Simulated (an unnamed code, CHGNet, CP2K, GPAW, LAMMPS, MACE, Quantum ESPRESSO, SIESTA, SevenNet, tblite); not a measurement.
**Running free surface of ionic liquid triethylsulfonium Cl- with Li salt at 450 K (71 atoms) with tblite**

How near does tblite come to plane waves for free surface of ionic liquid triethylsulfonium Cl- with Li salt at 450 K (71 atoms)?

Calculated with tblite 0.8.0; the method is named at each step.

## 1. Starting point

The cell holds 71 atoms: 18 C, 3 S, 45 H, 4 Cl and 1 Li. Its edges and angles: a = 8.913 Å, b = 8.913 Å, c = 21.571 Å, α = 90.0°, β = 90.0°, γ = 90.0°. 3 triethylsulfonium, 4 Cl-, 1 Li+ placed at random, at 1.11 g/cm³, as a film with 12 Å of vacuum; overlaps pushed apart, then 10 ps at 490 K with Joung-Cheatham ions (J. Phys. Chem. B 112, 9020 (2008)); MMFF94 bonds, angles, torsions, charges and radii (Halgren, J. Comput. Chem. 17, 490 (1996)) in harmonic and 12-6 forms; charges of ions scaled by 0.8. Snapshot after 30 ps at 450 K and fixed volume. Vacuum lies along c.

The yardstick, on the same geometry:

| Property | Result |
| --- | --- |
| method | Kohn-Sham DFT, PBE, PAW, plane waves (unnamed code); cutoff 420 eV, Γ point, fermi-dirac smearing of 0.05 eV; PAW set soft_2 |
| r.m.s. force component | 1.025 eV/Å |
| longest force | 4.289 eV/Å |
| gap (highest filled to lowest empty level) | 0.8237 eV |
| SCF cycles | 8 |
| time | 4.2 s on 8 threads of Arm Neoverse V2, shared host |
| CPU time | 29 s |

## 2. GFN1-xTB

Method: GFN1-xTB tight binding, diagonalisation.

Contents of run.py:

```python
import numpy as np
from ase.io import read
from tblite.ase import TBLite

atoms = read("structure.xyz")
atoms.calc = TBLite(method="GFN1-xTB", electronic_temperature=580, accuracy=1.0, max_iterations=250, mixer_damping=0.4, verbosity=1)
energy = atoms.get_potential_energy()
forces = atoms.get_forces()
print(f"energy {energy:.6f} eV")
print("forces (eV/A)")
for i, (a, f) in enumerate(zip(atoms, forces)):
    print(f"{i:4d} {a.symbol:2s} {f[0]:10.5f} {f[1]:10.5f} {f[2]:10.5f}")
print("charges (e)")
print(np.array2string(atoms.get_charges(), precision=4, suppress_small=True, max_line_width=110, threshold=100000))
```

Contents of structure.xyz:

```xyz
71
Lattice="8.91343 0.00000 0.00000 0.00000 8.91343 0.00000 0.00000 0.00000 21.57117" Properties=species:S:1:pos:R:3 pbc="T T T"
C 8.74434 6.80184 1.87669
C 0.53882 7.44049 3.07907
S 1.66628 6.20250 3.81292
C 3.02834 6.08966 2.63729
C 3.80015 7.30384 2.16273
C 2.49995 7.29832 4.93635
C 2.26027 6.95916 6.34732
H 0.37499 6.51420 0.96811
H 8.06318 7.47204 1.41615
H 8.11247 6.06488 2.28050
H 1.19378 8.26631 2.73177
H 8.77064 7.93866 3.69493
H 3.68267 5.35118 2.97596
H 2.60914 5.67580 1.71383
H 3.81317 7.44485 1.09668
H 3.44665 8.30063 2.59242
H 4.86379 7.07602 2.39418
H 2.22301 8.33103 4.76507
H 3.50039 7.23182 4.81620
H 2.68303 7.72429 6.98733
H 1.20233 6.75371 6.54556
H 2.77921 6.13101 6.61803
C 0.98066 2.59167 4.74005
C 8.57802 2.58195 5.38179
S 8.48755 1.76851 6.98518
C 6.83821 2.24012 7.43213
C 5.92155 1.28041 6.61070
C 0.47981 3.11061 7.78482
C 0.42223 2.73696 9.23872
H 1.39798 1.52304 4.67339
H 1.77921 2.99607 5.40487
H 1.02094 3.01532 3.70808
H 7.78766 2.13414 4.73315
H 8.46535 3.63347 5.47606
H 6.71573 2.00258 8.47014
H 6.58328 3.28727 7.31910
H 5.75540 1.75808 5.66114
H 6.26222 0.32276 6.43295
H 4.92841 1.25350 6.98453
H 0.04207 4.04991 7.46298
H 1.52518 3.06257 7.55120
H 8.34582 2.39067 9.50555
H 1.19725 2.01845 9.40201
H 0.79374 3.40796 10.00083
C 6.76164 5.73446 19.81981
C 7.38406 4.40716 20.13712
S 8.76894 4.16988 18.83206
C 0.39353 2.48872 19.37911
C 8.45492 1.45743 18.51669
C 1.07639 4.98947 19.80298
C 2.36598 5.04607 19.11939
H 6.26489 6.11426 20.74478
H 5.91237 5.55512 19.09351
H 7.49263 6.40359 19.29498
H 7.89257 4.57455 21.05346
H 6.59451 3.57491 20.20140
[... 11 atom lines left out ...]
Cl 6.82813 6.53417 8.68585
Cl 5.99321 4.05320 2.77621
Cl 2.54184 2.37177 0.90966
Li 5.02192 2.17488 1.58850
```

Run with:

```console
$ OMP_NUM_THREADS=1 python run.py > output.txt
```

Log:

```text
------------------------------------------------------------
  cycle        total energy    energy error   density error
------------------------------------------------------------
      1     -90.60661164477  -9.1522155E+01   5.1627602E-01
      2     -90.71415139315  -1.0753975E-01   3.0700299E-01
      3     -90.64123489334   7.2916500E-02   7.8022598E-02
      4     -90.72925715996  -8.8022267E-02   6.6215983E-03
      5     -90.72972101856  -4.6385860E-04   2.5408880E-03
      6     -90.72979578719  -7.4768630E-05   1.0993250E-03
      7     -90.72980892796  -1.3140769E-05   2.0516805E-04
      8     -90.72980909087  -1.6291135E-07   5.4829449E-05
      9     -90.72980909956  -8.6877918E-09   1.9905620E-05
------------------------------------------------------------
energy -2468.883859 eV
forces (eV/A)
   0 C     0.21536    0.68543   -0.21086
   1 C     1.81018    0.07944   -3.05533
   2 S    -0.39527    0.22720   -0.12621
   3 C    -1.28300    0.52098   -2.39459
   4 C     0.80741    1.32828    1.17391
   5 C    -1.93673    1.15336    0.61689
   6 C    -2.00183    1.30111    0.98761
   7 H     0.66906   -0.46869    0.94380
   8 H    -0.89884    1.40906   -0.01658
   9 H    -0.59211   -1.61068    0.15938
  10 H    -0.10603   -0.31213   -0.05387
  11 H    -1.04908   -0.08015    1.49538
  12 H     1.10784   -1.23612    1.00540
  13 H    -0.39260   -0.34867    0.14466
  14 H    -0.45482   -0.16641   -0.52073
  15 H     0.67408   -1.30369   -0.30418
  16 H    -0.52824    0.67564    0.21795
  17 H    -0.28711    0.26169   -0.29980
  18 H     3.41254   -0.27182   -0.87917
  19 H    -0.38082    0.51202    0.12139
  20 H     0.11626    0.42735    0.20166
  21 H     1.55759   -2.90704    0.63571
  22 C     3.63691   -2.83065   -0.62531
  23 C    -1.44034   -0.23793   -1.37525
[...]
63 H    -0.63078   -0.51155   -0.59519
  64 H    -0.77322   -1.16617    0.39246
  65 H    -0.00393    0.71754    0.25872
  66 Cl    0.03920    0.20851    0.23278
  67 Cl    0.13423   -0.09160   -0.31497
  68 Cl   -0.13537   -0.25735   -0.14460
  69 Cl    0.11441    0.23932    0.03980
  70 Li   -0.11787    0.02731   -0.27912
charges (e)
[-0.1038  0.0358  0.1271  0.0284 -0.0854  0.0258 -0.1022  0.0362  0.0834  0.0706  0.0657  0.0773  0.0995
  0.0699  0.0741  0.048   0.0719  0.0497  0.0808  0.0686  0.0546  0.0639 -0.0792  0.0258  0.1414  0.0388
 -0.0973  0.036  -0.0994  0.0269  0.0326  0.0899  0.0852  0.0755  0.0872  0.0926  0.0526  0.0769  0.0612
  0.0817  0.0606  0.0588  0.054   0.0812 -0.0814  0.0409  0.1181  0.0299 -0.0893  0.0353 -0.0821  0.0926
  0.0372  0.0423  0.0783  0.0973  0.0946  0.0838  0.0411  0.0614  0.0614  0.0842  0.0631  0.0681  0.0449
  0.0444 -0.7567 -0.9891 -0.7606 -0.7897  0.4071]
```

Hardware: 1 thread of Arm Neoverse V2, shared host.

Banners, paths, timers and routine set-up lines are dropped from the logs unmarked, and long logs keep their key lines alone; longer cuts are marked.

Numbers from this run, and their distance from the reference:

```yaml
r_m_s_force_component: 0.9834 eV/Å
r_m_s_difference_of_force_components: 204.6 meV/Å
longest_difference_of_force_vectors: 801.3 meV/Å
force_difference_over_r_m_s_force: 19.96 %
slope_of_forces_against_the_reference_s: 0.9403
correlation_of_force_components: 0.9801
```

Length of the force difference by element (eV/Å):

| element | atoms | mean | most |
| --- | --- | --- | --- |
| C | 18 | 0.42 | 0.68 |
| Cl | 4 | 0.086 | 0.21 |
| H | 45 | 0.27 | 0.43 |
| Li | 1 | 0.082 | 0.082 |
| S | 3 | 0.77 | 0.80 |

A closer look about H14, picked at random: 13 atoms, nearest first, numbered in the order of the input, with positions taken from that point.

| atom | x | y | z | distance (Å) | bonds | Mulliken charge (e) | Fx | Fy | Fz (eV/Å) |
| --- | --- | --- | --- | --- | --- | --- | --- | --- | --- |
| H14 | 0.00 | 0.00 | 0.00 | 0.00 | 1 | 0.07 | -0.39 | -0.35 | 0.14 |
| C4 | 0.42 | 0.41 | 0.92 | 1.10 | 4 | 0.03 | -1.28 | 0.52 | -2.39 |
| H13 | 1.07 | -0.32 | 1.26 | 1.69 | 1 | 0.10 | 1.11 | -1.24 | 1.01 |
| C5 | 1.19 | 1.63 | 0.45 | 2.07 | 4 | -0.09 | 0.81 | 1.33 | 1.17 |
| H15 | 1.20 | 1.77 | -0.62 | 2.23 | 1 | 0.07 | -0.45 | -0.17 | -0.52 |
| S3 | -0.94 | 0.53 | 2.10 | 2.36 | 3 | 0.13 | -0.40 | 0.23 | -0.13 |
| H8 | -2.23 | 0.84 | -0.75 | 2.50 | 1 | 0.04 | 0.67 | -0.47 | 0.94 |
| H17 | 2.25 | 1.40 | 0.68 | 2.74 | 1 | 0.07 | -0.53 | 0.68 | 0.22 |
| H16 | 0.84 | 2.62 | 0.88 | 2.89 | 1 | 0.05 | 0.67 | -1.30 | -0.30 |
| H62 | -1.37 | -1.09 | -2.42 | 2.99 | 1 | 0.08 | -0.51 | -0.19 | -1.35 |
| C1 | -2.78 | 1.13 | 0.16 | 3.00 | 4 | -0.10 | 0.22 | 0.69 | -0.21 |
| C2 | -2.07 | 1.76 | 1.37 | 3.04 | 4 | 0.04 | 1.81 | 0.08 | -3.06 |
| H11 | -1.42 | 2.59 | 1.02 | 3.12 | 1 | 0.07 | -0.11 | -0.31 | -0.05 |

Atoms are counted from 1 here, from 0 in the log.

Forces lie 20 % from the reference's.

## 3. Relaxation (GFN1-xTB)

Method: GFN1-xTB tight binding, diagonalisation.

Contents of run.py:

```python
import numpy as np
from ase.io import read
from ase.optimize import LBFGS
from tblite.ase import TBLite

atoms = read("structure.xyz")
atoms.calc = TBLite(method="GFN1-xTB", electronic_temperature=580, accuracy=1.0, max_iterations=250, mixer_damping=0.4, verbosity=0)
opt = LBFGS(atoms, trajectory="path.traj")
done = opt.run(fmax=0.05, steps=150)
print("converged" if done else "step limit reached")
```

structure.xyz is that of step 2.

Run with:

```console
$ OMP_NUM_THREADS=2 python run.py > output.txt
```

Log:

```text
Step          Energy          fmax
LBFGS:    0    -2468.883859        4.650882
LBFGS:    1    -2470.593123        1.817028
LBFGS:    2    -2471.311173        1.342040
[...]
LBFGS:  149    -2475.438446        0.139780
LBFGS:  150    -2475.444023        0.154961
step limit reached
```

The walk was cut short by its limit; what follows describes the steps that were made.

The steps of the relaxation (22 of 151):

| step | energy less that of the first step (eV) | largest force (eV/Å) |
| --- | --- | --- |
| 0 | 0.0000 | 4.6509 |
| 7 | -3.6769 | 0.4820 |
| 14 | -4.1076 | 0.3767 |
| 21 | -4.5116 | 0.4552 |
| 29 | -4.8701 | 0.2525 |
| 36 | -5.0343 | 0.4941 |
| 43 | -5.2166 | 0.1720 |
| 50 | -5.3158 | 0.2428 |
| 57 | -5.4911 | 0.3139 |
| 64 | -5.5884 | 0.1783 |
| 71 | -5.6584 | 0.1961 |
| 79 | -5.8025 | 0.4119 |
| 86 | -5.9396 | 0.2314 |
| 93 | -6.0502 | 0.2442 |
| 100 | -6.1444 | 0.1817 |
| 107 | -6.2327 | 0.2095 |
| 114 | -6.3046 | 0.1511 |
| 121 | -6.3708 | 0.1531 |
| 129 | -6.4255 | 0.1220 |
| 136 | -6.4720 | 0.1419 |
| 143 | -6.5151 | 0.1144 |
| 150 | -6.5602 | 0.1550 |

The atoms that moved most (Å):

| atom | dx | dy | dz | length |
| --- | --- | --- | --- | --- |
| Cl68 | 1.481 | -0.376 | -2.747 | 3.144 |
| H36 | 0.007 | 0.880 | -1.930 | 2.121 |
| H58 | -0.386 | -0.255 | 2.059 | 2.111 |
| H54 | -0.347 | -0.287 | 2.057 | 2.105 |
| H61 | 0.508 | -0.514 | 1.931 | 2.062 |
| H35 | -0.052 | 1.453 | -1.454 | 2.056 |
| H59 | 0.647 | -0.633 | 1.821 | 2.034 |
| H39 | -0.360 | 1.527 | -1.155 | 1.948 |

## 4. Local order at the end (GFN1-xTB)

Normalised to the volume that the atoms fill. g(r), total and by pair (bins of 0.2 Å):

| r (Å) | total | H-H | H-C | H-Cl | H-S | H-Li | C-C |
| --- | --- | --- | --- | --- | --- | --- | --- |
| 1.00 | 6.65 | 0.00 | 20.65 | 0.00 | 0.00 | 0.00 | 0.00 |
| 1.20 | 0.00 | 0.00 | 0.00 | 0.00 | 0.00 | 0.00 | 0.00 |
| 1.40 | 0.00 | 0.00 | 0.00 | 0.00 | 0.00 | 0.00 | 0.00 |
| 1.60 | 0.66 | 0.00 | 0.00 | 0.00 | 0.00 | 0.00 | 10.25 |
| 1.80 | 2.41 | 4.84 | 0.00 | 0.00 | 0.00 | 0.00 | 0.00 |
| 2.00 | 0.05 | 0.00 | 0.00 | 0.00 | 0.00 | 2.58 | 0.00 |
| 2.20 | 2.05 | 0.60 | 5.10 | 0.94 | 0.00 | 0.00 | 0.00 |
| 2.40 | 1.44 | 1.96 | 0.00 | 1.66 | 9.96 | 0.00 | 0.00 |
| 2.60 | 1.02 | 1.87 | 0.22 | 2.83 | 0.00 | 0.00 | 0.00 |
| 2.80 | 1.00 | 0.38 | 0.93 | 1.55 | 0.38 | 1.16 | 2.65 |
| 3.00 | 1.47 | 1.23 | 1.47 | 1.58 | 6.51 | 1.04 | 0.31 |
| 3.20 | 0.63 | 0.76 | 0.51 | 0.70 | 0.00 | 0.92 | 0.50 |
| 3.40 | 0.93 | 0.69 | 0.73 | 1.05 | 0.56 | 2.47 | 1.36 |
| 3.60 | 0.73 | 0.75 | 0.49 | 1.66 | 0.24 | 0.77 | 0.20 |
| 3.80 | 0.91 | 0.97 | 1.04 | 0.65 | 2.04 | 0.00 | 0.00 |
| 4.00 | 0.79 | 0.82 | 0.59 | 0.60 | 0.38 | 2.41 | 1.16 |
| 4.20 | 1.22 | 0.84 | 1.44 | 2.00 | 0.53 | 1.12 | 2.13 |
| 4.40 | 1.18 | 1.25 | 1.23 | 1.35 | 0.49 | 2.94 | 0.54 |
| 4.60 | 1.09 | 1.06 | 1.16 | 1.46 | 0.75 | 0.89 | 0.87 |
| 4.80 | 1.07 | 1.30 | 0.97 | 0.61 | 1.10 | 1.65 | 0.92 |
| 5.00 | 1.12 | 1.05 | 1.21 | 1.15 | 0.25 | 1.54 | 1.80 |
| 5.20 | 1.03 | 1.16 | 0.98 | 1.05 | 0.46 | 1.41 | 1.18 |
| 5.40 | 1.00 | 0.87 | 1.11 | 1.72 | 0.65 | 0.65 | 0.83 |
| 5.60 | 0.84 | 0.79 | 0.90 | 0.98 | 0.61 | 0.30 | 0.68 |
| 5.80 | 0.91 | 0.89 | 0.82 | 0.93 | 0.65 | 1.70 | 1.09 |
| 6.00 | 0.87 | 0.73 | 0.93 | 1.07 | 1.33 | 1.58 | 0.74 |
| 6.20 | 0.98 | 0.91 | 0.84 | 0.93 | 1.40 | 2.47 | 0.97 |
| 6.40 | 0.82 | 0.78 | 0.74 | 0.87 | 1.09 | 1.16 | 0.84 |

Bonds by pair of elements; cutoffs follow the first minimum of g(r), held within bounds set by covalent radii, and pairs that aren't listed don't count as bonded:

| pair A-B | cutoff (Å) | bonds | mean length (Å) | spread (Å) | shortest (Å) | B about A | A about B |
| --- | --- | --- | --- | --- | --- | --- | --- |
| H-C | 1.34 | 45 | 1.09 | 0.002 | 1.09 | 1 | 2.5 |
| C-C | 1.85 | 9 | 1.51 | 0.002 | 1.51 | 1 | 1 |
| C-S | 2.21 | 9 | 1.83 | 0.004 | 1.82 | 0.5 | 3 |
| Cl-Li | 2.69 | 3 | 2.24 | 0.041 | 2.21 | 0.75 | 3 |

How many atoms have how many bonded neighbours:

| element | mean | 0 | 1 | 3 | 4 |
| --- | --- | --- | --- | --- | --- |
| C | 4 | 0 | 0 | 0 | 18 |
| Cl | 0.75 | 1 | 3 | 0 | 0 |
| H | 1 | 0 | 45 | 0 | 0 |
| Li | 3 | 0 | 0 | 1 | 0 |
| S | 3 | 0 | 0 | 3 | 0 |

## 5. Outcome

| Item | Value |
| --- | --- |
| force difference from the reference | tblite GFN1-xTB, 20 % |
| energy change in the relaxation (GFN1-xTB) | -92.4 meV/atom |
| r.m.s. displacement (GFN1-xTB) | 1.376 Å |

What this shows: Tight binding differs by 20 % (tblite GFN1-xTB); it is another model, with fitted parameters of its own, and the xTB methods hold dispersion. The relaxation (GFN1-xTB): from the first step to the last the energy fell by 6.560 eV, and the largest move was 3.14 Å (Cl68). It was not finished. Periodic xTB results under one method name differ between programs and library versions. The network of contacts between molecules at the start is that of the classical potential that made the cell, and needn't be the one that DFT or experiment would give. The reference's PBE has no dispersion term, which matters for the binding between molecules or layers. The electronic-structure runs sample only Γ, in a cell whose shortest periodic width is 9 Å.

[Also dropped from logs without a mark: logging warnings of Python, and SIESTA's first energy breakdown and zero terms.]

[Logs are printed without paths, hosts, clocks, repeated set-up lines and the standing remarks that a program may print on its own settings, such as how far it seeks lower states.]

[Hosts, paths, dates, database ids (printed as entryN), source tags and the programs' standing remarks are cut or masked in the printed files.]

[The MMFF94 radii named for the starting cell were scaled by 0.96; in molecules described by MMFF94, hydrogen bound to N, O or S took a small fixed 12-6 site in their place.]

[This study's Quantum ESPRESSO runs used version 7.5.]
